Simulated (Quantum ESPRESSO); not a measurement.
# Energy-loss spectra of AlP at finite momentum, part 2 of 2

What would EELS show for AlP at finite q? The cell comes from an older database entry, whose edges can differ from later determinations, mostly by under a per cent.

Quantum ESPRESSO 7.5; DFT, PBE, plane waves with norm-conserving potentials (PseudoDojo), scalar-relativistic, Liouville-Lanczos linear response at finite momentum transfer.

So far. Step 2 (Ground state): There is a gap, 1.69 eV on this mesh (points off the mesh can give less).

The database entry behind the starting cell differs from later determinations by our own check (0.1 to 0.3 % short, probably kX units), so it need not match the best structure at ambient conditions.

## Step 4: Loss function, TDDFT (continued)

|q| = 0.30 Å⁻¹. The momentum lies along (1.00, 0.00, 0.00); sum at mesh points, not converged in k. Loss function −Im 1/ε(q,E), q = 0.30 Å⁻¹ against energy loss; read off at these points:

energy loss (eV), loss function −Im 1/ε(q,E), q = 0.30 Å⁻¹ and a bar:
```
      0.0       0.00 
      1.0       0.00 
      2.0       0.01 
      3.0       0.01 
      4.0       0.01 
      5.0       0.03 
      6.0       0.07 #
      7.0       0.11 #
      8.0       0.16 #
      9.0       0.21 ##
     10.0       0.30 ###
     11.0       0.42 ####
     12.0       0.62 ######
     13.0       0.91 ########
     14.0       1.34 ############
     15.0       1.94 ##################
     16.0       2.66 #########################
     17.0       3.20 ##############################
     17.2       3.22 ##############################
     18.0       2.93 ###########################
     19.0       2.02 ###################
     20.0       1.26 ############
     21.0       0.81 ########
     22.0       0.57 #####
     23.0       0.43 ####
     24.0       0.34 ###
     25.0       0.27 ##
     26.0       0.21 ##
     27.0       0.16 #
     28.0       0.12 #
     29.0       0.08 #
     30.0       0.06 #
     31.0       0.04 
     32.0       0.03 
     33.0       0.03 
     34.0       0.02 
     35.0       0.02 
     36.0       0.02 
     37.0       0.02 
     38.0       0.02 
     39.0       0.02 
     40.0       0.02
```

The loss function −Im 1/ε(q,E), q = 0.30 Å⁻¹ has its highest peak at 17.2 eV.

## Step 5: Loss function, RPA

File eels.in:

```
&lr_input
  prefix = 'x'
  outdir = './tmp'
  restart = .false.
/
&lr_control
  calculator = 'lanczos'
  itermax = 300
  q1 = 0.18404
  q2 = 0.0
  q3 = 0.0
  approximation = 'RPA_with_CLFE'
  pseudo_hermitian = .true.
/
```

File spectrum.in:

```
&lr_input
  prefix = 'x'
  outdir = './tmp'
  eels = .true.
  itermax0 = 300
  itermax = 20000
  extrapolation = 'osc'
  epsil = 0.02205
  units = 1
  start = 0.0
  end = 40
  increment = 0.08
/
```

Run with:

```bash
mpirun -n 4 turbo_eels.x -nk 4 -in eels.in
turbo_spectrum.x -in spectrum.in
```

What it wrote:

```text
[banner, memory and clock lines left out]

     IMPORTANT: XC functional enforced from input :
     Exchange-correlation= PBE
                           (   1   4   3   4   0   0   0)
     Any further DFT definition will be discarded

     G-vector sticks info

     I. Timrov, N. Vast, R. Gebauer, and S. Baroni,
     Electron energy loss and inelastic x-ray scattering cross sections
     from time-dependent density-functional perturbation theory
     Phys. Rev. B 88, 064301 (2013); ibid. 91, 139901 (2015).

     I. Timrov, N. Vast, R. Gebauer, and S. Baroni,
[...]
Lanczos iteration:    299
     alpha(00000299)=  0.000000
     beta (00000299)= 34.827440
     gamma(00000299)= 34.827440
     z1=       1  0.000000000000000E+00  0.000000000000000E+00

     Lanczos iteration:    300
     alpha(00000300)=  0.000000
     beta (00000300)= 35.250743
     gamma(00000300)= 35.250743
     z1=       1 -0.333809069848285E-02 -0.438172485660749E-13
     End of Lanczos iterations

     Finished linear response calculation...

                                        0.00s GPU  (     150 calls)
                                        0.00s GPU  (    4200 calls)

     US routines

     EELS routines
                                        0.00s GPU  (     150 calls)
```

Wall time 75 s (4 MPI ranks of Arm Neoverse V2, shared host); peak memory 0.12 GiB.

Numbers from this step:

| Item | Value |
| --- | --- |
| f-sum rule violated by | 13.73 % |
| centre of weight of the strongest loss peak in the window | 17.01 eV |

|q| = 0.30 Å⁻¹. The momentum lies along (1.00, 0.00, 0.00); sum at mesh points, not converged in k. Loss function −Im 1/ε(q,E), q = 0.30 Å⁻¹ against energy loss; read off at these points:

| energy loss (eV) | loss function −Im 1/ε(q,E), q = 0.30 Å⁻¹ |
| --- | --- |
| 0.0 | 0 |
| 2.0 | 0.00500 |
| 4.0 | 0.0134 |
| 6.0 | 0.0754 |
| 8.0 | 0.161 |
| 10.0 | 0.309 |
| 12.0 | 0.640 |
| 14.0 | 1.38 |
| 16.0 | 2.47 |
| 17.1 | 2.78 |
| 18.0 | 2.57 |
| 20.0 | 1.31 |
| 22.0 | 0.625 |
| 24.0 | 0.382 |
| 26.0 | 0.263 |
| 28.0 | 0.159 |
| 30.0 | 0.0818 |
| 32.0 | 0.0431 |
| 34.0 | 0.0264 |
| 36.0 | 0.0199 |
| 38.0 | 0.0187 |
| 40.0 | 0.0202 |

The centre of weight of the strongest loss peak goes from 17.1 to 17.0 eV, at about the same cost.

## Step 6: Summary of results

| Property | Result |
| --- | --- |
| centre of weight of the strongest loss peak in the window (loss function, TDDFT, q = 0.30 per Å) | 17.1 eV |
| centre of weight of the strongest loss peak in the window (loss function, RPA, q = 0.30 per Å) | 17.0 eV |

What this shows: The centre of weight of the loss peak changes by under 1 % in “loss function, RPA”. At q = 0.30 Å⁻¹ the loss function has distinct maxima near 17.2 eV. Heights and fine structure depend on the k-mesh and the broadening typed, and on the length of the Lanczos chain. The window ends at 40 eV, and stronger loss can lie above it. Excitons are missing, and the PBE gap shifts the onset of loss.

[Machine, clock, banner and «Message from routine» lines are left out of the logs.]

[Logs are printed without paths, hosts, clocks, repeated set-up lines and the standing remarks that a program may print on its own settings, such as how far it seeks lower states.]

[Hosts, paths, dates, database ids (printed as entryN), source tags and the programs' standing remarks are cut or masked in the printed files.]
